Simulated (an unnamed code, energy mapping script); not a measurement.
# EuS: energy mapping under LDA+U (6 eV)

How strongly do the moments of EuS couple under LDA+U (6 eV)? The plan is to run several orders and fit a Heisenberg model.

Calculated with the unnamed code; LDA with U = 6 eV on Eu f, ortho-atomic projectors; plane waves, U on orthogonalised atomic orbitals unless named otherwise, collinear spin, no spin–orbit coupling.

**Measured values to reproduce.**

“Crystal-field mediated electronic transitions of EuS up to 35 GPa” (2022, pmc:8786971) quotes from earlier work for EuS, NaCl-type (B1) (quoted from earlier work): ordering temperature (Curie temperature) 16.2 K [Literature value quoted in the introduction; the same 16.2 K is also printed for EuSe and …].

Report form: the programs' logs are mostly left out.

The database entry behind the starting cell differs from later determinations by our own check (0.1 to 0.3 % short, probably kX units), so it need not match the best structure at ambient conditions.

## (1) The structure

It takes space group Fm-3m (No. 225, cubic). Conventional cell: a = 5.957 Å, b = 5.957 Å, c = 5.957 Å, α = 90.00°, β = 90.00°, γ = 90.00°. Eu has 6 S at 2.98 Å nearest. S has 6 Eu at 2.98 Å nearest. Farther neighbours and most contacts between anions are not listed.

A Hubbard U penalises fractional filling of the shell. It raises the cost of virtual hops to the neighbours, so couplings that rest on such hops usually weaken.

## (2) A run to fix the orbital filling

A corrected shell can settle in several orbital fillings. One parallel run, with an occupation width a fifth wider than the orders use, therefore is to supply the occupation matrices. All orders start from them.

input.yaml reads:

```yaml
crystal:
  lattice:
    - [0.0, 2.9785, 2.9785]
    - [2.9785, 0.0, 2.9785]
    - [2.9785, 2.9785, 0.0]
  atoms:
    - { symbol: Eu, position: [0.0, 0.0, 0.0], spin: 7.0 }
    - { symbol: S, position: [0.5, 0.5, 0.5] }
magnetization:
  spin_polarized: true
kpoints:
  mp_grid: { grid: [8, 8, 8] }
hamiltonian:
  xc: lda
  hubbard:
    sites: [{ species: Eu, l: f, u_eff: 6.0 }]
    projectors: ortho-atomic
scf:
  occupations: { method: fermi_dirac, width: 0.06 }
output:
  eigenvalues: true
```

Started as:

```sh
$ dft run input.yaml --threads 4 --pin off --max-ram 8192MiB --backend cpu --events-out ev --progress --plain --runs-dir out
```

Wall time 2.6 s (4 threads of Arm Neoverse V2, shared host); peak memory 0.4 GiB.

This step gave:

```yaml
final_state: ferromagnetic
electrons_in_the_corrected_shells: 6.963 e
largest_moment: 6.867 μB
```

## (3) Run 1 (parallel; cell A, 4 atoms)

Each cell gets its own parallel run on the same mesh, so that most of the mesh error cancels in the differences.

input.yaml reads:

```yaml
crystal:
  lattice:
    - [0.0, -2.9785, -2.9785]
    - [0.0, 2.9785, -2.9785]
    - [5.957, 0.0, 0.0]
  atoms:
    - { symbol: Eu, position: [0.5, 0.5, 0.5], spin: 7.0 }
    - { symbol: Eu, position: [0.0, 0.0, 0.0], spin: 7.0 }
    - { symbol: S, position: [0.5, 0.5, 0.0] }
    - { symbol: S, position: [0.0, 0.0, 0.5] }
magnetization:
  spin_polarized: true
kpoints:
  mp_grid: { grid: [6, 6, 5] }
hamiltonian:
  xc: lda
  hubbard:
    sites:
      - { species: Eu, l: f, u_eff: 6.0 }
      - { site: 0, l: f, u_eff: 6.0, starting_ns: [{ spin: up, occupation_matrix: eu1_major }, { spin: down, occupation_matrix: eu1_minor }] }
      - { site: 1, l: f, u_eff: 6.0, starting_ns: [{ spin: up, occupation_matrix: eu1_major }, { spin: down, occupation_matrix: eu1_minor }] }
    projectors: ortho-atomic
    occupation_matrices:
      eu1_major:
        matrix:
          - [0.991, 0.0, 0.0, 0.0, 0.0, 0.0, 0.0]
          - [0.0, 0.993, 0.0, 0.0, 0.0, 0.001, 0.0]
          - [0.0, 0.0, 0.993, 0.0, 0.0, 0.0, -0.001]
          - [0.0, 0.0, 0.0, 0.994, 0.0, 0.0, 0.0]
          - [0.0, 0.0, 0.0, 0.0, 0.994, 0.0, 0.0]
          - [0.0, 0.001, 0.0, 0.0, 0.0, 0.992, 0.0]
          - [0.0, 0.0, -0.001, 0.0, 0.0, 0.0, 0.992]
      eu1_minor:
        matrix:
          - [0.003, 0.0, 0.0, 0.0, 0.0, 0.0, 0.0]
          - [0.0, 0.002, 0.0, 0.0, 0.0, -0.001, 0.0]
          - [0.0, 0.0, 0.002, 0.0, 0.0, 0.0, 0.001]
          - [0.0, 0.0, 0.0, 0.001, 0.0, 0.0, 0.0]
          - [0.0, 0.0, 0.0, 0.0, 0.001, 0.0, 0.0]
          - [0.0, -0.001, 0.0, 0.0, 0.0, 0.002, 0.0]
          - [0.0, 0.0, 0.001, 0.0, 0.0, 0.0, 0.002]
scf:
  occupations: { method: fermi_dirac, width: 0.05 }
output:
  eigenvalues: true
```

Run time: 5.6 s. Hardware: 4 threads; peak memory 0.58 GiB.

Spin moment in the sphere by atom:

```csv
atom,spin moment in the sphere (μB)
Eu1,6.87
Eu2,6.87
S3,-0.06
S4,-0.06
```

The run ends ferromagnetic.

## (4) Order 2: compensated +−, cell A of 4 atoms

This order reverses 8 of the 12 neighbours at 4.21 Å, 0 of the 6 neighbours at 5.96 Å and 16 of the 24 neighbours at 7.30 Å, counted for an average magnetic atom.

input.yaml: that of step 3 with these lines changed.

```diff
@@ -7,3 +7,3 @@
     - { symbol: Eu, position: [0.5, 0.5, 0.5], spin: 7.0 }
-    - { symbol: Eu, position: [0.0, 0.0, 0.0], spin: 7.0 }
+    - { symbol: Eu, position: [0.0, 0.0, 0.0], spin: -7.0 }
     - { symbol: S, position: [0.5, 0.5, 0.0] }
@@ -20,3 +20,3 @@
       - { site: 0, l: f, u_eff: 6.0, starting_ns: [{ spin: up, occupation_matrix: eu1_major }, { spin: down, occupation_matrix: eu1_minor }] }
-      - { site: 1, l: f, u_eff: 6.0, starting_ns: [{ spin: up, occupation_matrix: eu1_major }, { spin: down, occupation_matrix: eu1_minor }] }
+      - { site: 1, l: f, u_eff: 6.0, starting_ns: [{ spin: up, occupation_matrix: eu1_minor }, { spin: down, occupation_matrix: eu1_major }] }
     projectors: ortho-atomic
```

Elapsed: 2.7 s, on 4 threads; peak memory 0.58 GiB.

Spin moment in the sphere by atom:

| atom | spin moment in the sphere (μB) |
| --- | --- |
| Eu1 | 6.86 |
| Eu2 | -6.86 |
| S3 | 0.02 |
| S4 | -0.02 |

The run ends antiferromagnetic, 7.02 meV a magnetic atom above the parallel order of its cell.

## (5) Run 3 (parallel; cell B, 4 atoms)

The parallel order again, as the reference for this cell.

This run holds the same structure in another cell (c 5.957 → 7.296 Å, α 90.0 → 73.2°, β 90.0 → 73.2°, γ 90.0 → 60.0°).

input.yaml: that of step 4 with these lines changed.

```diff
@@ -3,9 +3,9 @@
     - [0.0, -2.9785, -2.9785]
-    - [0.0, 2.9785, -2.9785]
-    - [5.957, 0.0, 0.0]
+    - [-2.9785, 0.0, -2.9785]
+    - [2.9785, 2.9785, -5.957]
   atoms:
     - { symbol: Eu, position: [0.5, 0.5, 0.5], spin: 7.0 }
-    - { symbol: Eu, position: [0.0, 0.0, 0.0], spin: -7.0 }
-    - { symbol: S, position: [0.5, 0.5, 0.0] }
-    - { symbol: S, position: [0.0, 0.0, 0.5] }
+    - { symbol: Eu, position: [0.0, 0.0, 0.0], spin: 7.0 }
+    - { symbol: S, position: [0.75, 0.75, 0.75] }
+    - { symbol: S, position: [0.25, 0.25, 0.25] }
 magnetization:
@@ -13,3 +13,3 @@
 kpoints:
-  mp_grid: { grid: [6, 6, 5] }
+  mp_grid: { grid: [7, 7, 7] }
 hamiltonian:
@@ -20,3 +20,3 @@
       - { site: 0, l: f, u_eff: 6.0, starting_ns: [{ spin: up, occupation_matrix: eu1_major }, { spin: down, occupation_matrix: eu1_minor }] }
-      - { site: 1, l: f, u_eff: 6.0, starting_ns: [{ spin: up, occupation_matrix: eu1_minor }, { spin: down, occupation_matrix: eu1_major }] }
+      - { site: 1, l: f, u_eff: 6.0, starting_ns: [{ spin: up, occupation_matrix: eu1_major }, { spin: down, occupation_matrix: eu1_minor }] }
     projectors: ortho-atomic
```

Run time: 19 s. Hardware: 4 threads; peak memory 0.9 GiB.

The run ends ferromagnetic. For each magnetic atom its energy differs from the parallel run of the first cell by -0.40 meV, an error that one common reference would have brought in.

## (6) Order 4: compensated +−, cell B of 4 atoms

This order reverses 6 of the 12 neighbours at 4.21 Å, 6 of the 6 neighbours at 5.96 Å and 12 of the 24 neighbours at 7.30 Å, counted for an average magnetic atom.

input.yaml: that of step 5 with these lines changed.

```diff
@@ -7,3 +7,3 @@
     - { symbol: Eu, position: [0.5, 0.5, 0.5], spin: 7.0 }
-    - { symbol: Eu, position: [0.0, 0.0, 0.0], spin: 7.0 }
+    - { symbol: Eu, position: [0.0, 0.0, 0.0], spin: -7.0 }
     - { symbol: S, position: [0.75, 0.75, 0.75] }
@@ -20,3 +20,3 @@
       - { site: 0, l: f, u_eff: 6.0, starting_ns: [{ spin: up, occupation_matrix: eu1_major }, { spin: down, occupation_matrix: eu1_minor }] }
-      - { site: 1, l: f, u_eff: 6.0, starting_ns: [{ spin: up, occupation_matrix: eu1_major }, { spin: down, occupation_matrix: eu1_minor }] }
+      - { site: 1, l: f, u_eff: 6.0, starting_ns: [{ spin: up, occupation_matrix: eu1_minor }, { spin: down, occupation_matrix: eu1_major }] }
     projectors: ortho-atomic
```

Wall time 7 s (4 threads); peak memory 0.89 GiB.

The run ends antiferromagnetic, 4.15 meV a magnetic atom above the parallel order of its cell.

## (7) Order 5: parallel, cell C of 6 atoms

input.yaml: that of step 6 with these lines changed.

```diff
@@ -2,10 +2,12 @@
   lattice:
-    - [0.0, -2.9785, -2.9785]
+    - [0.0, 2.9785, 2.9785]
     - [-2.9785, 0.0, -2.9785]
-    - [2.9785, 2.9785, -5.957]
+    - [-5.957, -5.957, 5.957]
   atoms:
-    - { symbol: Eu, position: [0.5, 0.5, 0.5], spin: 7.0 }
-    - { symbol: Eu, position: [0.0, 0.0, 0.0], spin: -7.0 }
-    - { symbol: S, position: [0.75, 0.75, 0.75] }
-    - { symbol: S, position: [0.25, 0.25, 0.25] }
+    - { symbol: Eu, position: [0.0, 0.0, 0.0], spin: 7.0 }
+    - { symbol: Eu, position: [0.333333333, 0.666666667, 0.666666667], spin: 7.0 }
+    - { symbol: Eu, position: [0.666666667, 0.333333333, 0.333333333], spin: 7.0 }
+    - { symbol: S, position: [0.666666667, 0.333333333, 0.833333333] }
+    - { symbol: S, position: [0.0, 0.0, 0.5] }
+    - { symbol: S, position: [0.333333333, 0.666666667, 0.166666667] }
 magnetization:
@@ -13,3 +15,3 @@
 kpoints:
-  mp_grid: { grid: [7, 7, 7] }
+  mp_grid: { grid: [7, 7, 3] }
 hamiltonian:
@@ -20,3 +22,4 @@
       - { site: 0, l: f, u_eff: 6.0, starting_ns: [{ spin: up, occupation_matrix: eu1_major }, { spin: down, occupation_matrix: eu1_minor }] }
-      - { site: 1, l: f, u_eff: 6.0, starting_ns: [{ spin: up, occupation_matrix: eu1_minor }, { spin: down, occupation_matrix: eu1_major }] }
+      - { site: 1, l: f, u_eff: 6.0, starting_ns: [{ spin: up, occupation_matrix: eu1_major }, { spin: down, occupation_matrix: eu1_minor }] }
+      - { site: 2, l: f, u_eff: 6.0, starting_ns: [{ spin: up, occupation_matrix: eu1_major }, { spin: down, occupation_matrix: eu1_minor }] }
     projectors: ortho-atomic
```

It took 21 s on 4 threads; peak memory 0.97 GiB; 69 s of CPU time.

The run ends ferromagnetic. For each magnetic atom its energy differs from the parallel run of the first cell by -0.43 meV, an error that one common reference would have brought in.

## (8) Run 6 (uncompensated ++−; cell C, 6 atoms)

This order reverses 4 of the 12 neighbours at 4.21 Å, 4 of the 6 neighbours at 5.96 Å and 12 of the 24 neighbours at 7.30 Å, counted for an average magnetic atom.

input.yaml: that of step 7 with these lines changed.

```diff
@@ -8,3 +8,3 @@
     - { symbol: Eu, position: [0.333333333, 0.666666667, 0.666666667], spin: 7.0 }
-    - { symbol: Eu, position: [0.666666667, 0.333333333, 0.333333333], spin: 7.0 }
+    - { symbol: Eu, position: [0.666666667, 0.333333333, 0.333333333], spin: -7.0 }
     - { symbol: S, position: [0.666666667, 0.333333333, 0.833333333] }
@@ -23,3 +23,3 @@
       - { site: 1, l: f, u_eff: 6.0, starting_ns: [{ spin: up, occupation_matrix: eu1_major }, { spin: down, occupation_matrix: eu1_minor }] }
-      - { site: 2, l: f, u_eff: 6.0, starting_ns: [{ spin: up, occupation_matrix: eu1_major }, { spin: down, occupation_matrix: eu1_minor }] }
+      - { site: 2, l: f, u_eff: 6.0, starting_ns: [{ spin: up, occupation_matrix: eu1_minor }, { spin: down, occupation_matrix: eu1_major }] }
     projectors: ortho-atomic
```

Run time: 17 s. Hardware: 4 threads; peak memory 0.99 GiB; 62 s of CPU time.

The run ends ferrimagnetic, 2.81 meV a magnetic atom above the parallel order of its cell.

## (9) Run 7 (parallel; cell D, 6 atoms)

A new cell needs its own zero of energy.

This run holds the same structure in another cell (b 4.212 → 5.957 Å, c 10.318 → 7.296 Å, α 90.0 → 114.1°, β 90.0 → 106.8°, γ 120.0 → 90.0°).

input.yaml: that of step 8 with these lines changed.

```diff
@@ -2,12 +2,12 @@
   lattice:
-    - [0.0, 2.9785, 2.9785]
-    - [-2.9785, 0.0, -2.9785]
-    - [-5.957, -5.957, 5.957]
+    - [0.0, -2.9785, -2.9785]
+    - [-5.957, 0.0, 0.0]
+    - [2.9785, 5.957, -2.9785]
   atoms:
+    - { symbol: Eu, position: [0.666666667, 0.666666667, 0.333333333], spin: 7.0 }
+    - { symbol: Eu, position: [0.333333333, 0.333333333, 0.666666667], spin: 7.0 }
     - { symbol: Eu, position: [0.0, 0.0, 0.0], spin: 7.0 }
-    - { symbol: Eu, position: [0.333333333, 0.666666667, 0.666666667], spin: 7.0 }
-    - { symbol: Eu, position: [0.666666667, 0.333333333, 0.333333333], spin: -7.0 }
-    - { symbol: S, position: [0.666666667, 0.333333333, 0.833333333] }
-    - { symbol: S, position: [0.0, 0.0, 0.5] }
-    - { symbol: S, position: [0.333333333, 0.666666667, 0.166666667] }
+    - { symbol: S, position: [0.666666667, 0.166666667, 0.333333333] }
+    - { symbol: S, position: [0.333333333, 0.833333333, 0.666666667] }
+    - { symbol: S, position: [0.0, 0.5, 0.0] }
 magnetization:
@@ -15,3 +15,3 @@
 kpoints:
-  mp_grid: { grid: [7, 7, 3] }
+  mp_grid: { grid: [7, 7, 7] }
 hamiltonian:
@@ -23,3 +23,3 @@
       - { site: 1, l: f, u_eff: 6.0, starting_ns: [{ spin: up, occupation_matrix: eu1_major }, { spin: down, occupation_matrix: eu1_minor }] }
-      - { site: 2, l: f, u_eff: 6.0, starting_ns: [{ spin: up, occupation_matrix: eu1_minor }, { spin: down, occupation_matrix: eu1_major }] }
+      - { site: 2, l: f, u_eff: 6.0, starting_ns: [{ spin: up, occupation_matrix: eu1_major }, { spin: down, occupation_matrix: eu1_minor }] }
     projectors: ortho-atomic
```

The job ended after 51 s (4 threads; peak memory 1.6 GiB; 2.9 min of CPU time).

The run ends ferromagnetic. For each magnetic atom its energy differs from the parallel run of the first cell by -0.57 meV, an error that one common reference would have brought in.

## (10) Run 8 (uncompensated ++−; cell D, 6 atoms)

This order reverses 6.67 of the 12 neighbours at 4.21 Å, 2.67 of the 6 neighbours at 5.96 Å and 8 of the 24 neighbours at 7.30 Å, counted for an average magnetic atom.

input.yaml: that of step 9 with these lines changed.

```diff
@@ -8,3 +8,3 @@
     - { symbol: Eu, position: [0.333333333, 0.333333333, 0.666666667], spin: 7.0 }
-    - { symbol: Eu, position: [0.0, 0.0, 0.0], spin: 7.0 }
+    - { symbol: Eu, position: [0.0, 0.0, 0.0], spin: -7.0 }
     - { symbol: S, position: [0.666666667, 0.166666667, 0.333333333] }
@@ -23,3 +23,3 @@
       - { site: 1, l: f, u_eff: 6.0, starting_ns: [{ spin: up, occupation_matrix: eu1_major }, { spin: down, occupation_matrix: eu1_minor }] }
-      - { site: 2, l: f, u_eff: 6.0, starting_ns: [{ spin: up, occupation_matrix: eu1_major }, { spin: down, occupation_matrix: eu1_minor }] }
+      - { site: 2, l: f, u_eff: 6.0, starting_ns: [{ spin: up, occupation_matrix: eu1_minor }, { spin: down, occupation_matrix: eu1_major }] }
     projectors: ortho-atomic
```

Elapsed: 44 s, on 4 threads; peak memory 1.6 GiB.

The run ends ferrimagnetic, 5.46 meV a magnetic atom above the parallel order of its cell.

## (11) Parallel start in cell E (6 atoms)

This run holds the same structure in another cell (b 5.957 → 4.212 Å, c 7.296 → 9.419 Å, α 114.1 → 102.9°, β 106.8 → 102.9°).

input.yaml: that of step 10 with these lines changed.

```diff
@@ -2,12 +2,12 @@
   lattice:
-    - [0.0, -2.9785, -2.9785]
-    - [-5.957, 0.0, 0.0]
-    - [2.9785, 5.957, -2.9785]
+    - [0.0, 2.9785, 2.9785]
+    - [0.0, 2.9785, -2.9785]
+    - [-8.9355, -2.9785, 0.0]
   atoms:
+    - { symbol: Eu, position: [0.0, 0.0, 0.0], spin: 7.0 }
+    - { symbol: Eu, position: [0.333333333, 0.333333333, 0.666666667], spin: 7.0 }
     - { symbol: Eu, position: [0.666666667, 0.666666667, 0.333333333], spin: 7.0 }
-    - { symbol: Eu, position: [0.333333333, 0.333333333, 0.666666667], spin: 7.0 }
-    - { symbol: Eu, position: [0.0, 0.0, 0.0], spin: -7.0 }
-    - { symbol: S, position: [0.666666667, 0.166666667, 0.333333333] }
-    - { symbol: S, position: [0.333333333, 0.833333333, 0.666666667] }
-    - { symbol: S, position: [0.0, 0.5, 0.0] }
+    - { symbol: S, position: [0.833333333, 0.833333333, 0.666666667] }
+    - { symbol: S, position: [0.166666667, 0.166666667, 0.333333333] }
+    - { symbol: S, position: [0.5, 0.5, 0.0] }
 magnetization:
@@ -15,3 +15,3 @@
 kpoints:
-  mp_grid: { grid: [7, 7, 7] }
+  mp_grid: { grid: [6, 6, 6] }
 hamiltonian:
@@ -23,3 +23,3 @@
       - { site: 1, l: f, u_eff: 6.0, starting_ns: [{ spin: up, occupation_matrix: eu1_major }, { spin: down, occupation_matrix: eu1_minor }] }
-      - { site: 2, l: f, u_eff: 6.0, starting_ns: [{ spin: up, occupation_matrix: eu1_minor }, { spin: down, occupation_matrix: eu1_major }] }
+      - { site: 2, l: f, u_eff: 6.0, starting_ns: [{ spin: up, occupation_matrix: eu1_major }, { spin: down, occupation_matrix: eu1_minor }] }
     projectors: ortho-atomic
```

Run time: 21 s. Hardware: 4 threads; peak memory 1 GiB.

The run ends ferromagnetic. For each magnetic atom its energy differs from the parallel run of the first cell by -0.12 meV, an error that one common reference would have brought in.

(Part 1 of 2 ends here.)

[Logs and program files are shortened in this print: banners, set-up blocks, solver, clock and traceback lines can be left out without a mark of their own.]

[Logs are printed without paths, hosts, clocks, repeated set-up lines and the standing remarks that a program may print on its own settings, such as how far it seeks lower states.]

[Hosts, paths, dates, database ids (printed as entryN), source tags and the programs' standing remarks are cut or masked in the printed files.]

[Where a cell is said to come from a database of computed structures, the database is the Materials Project.]
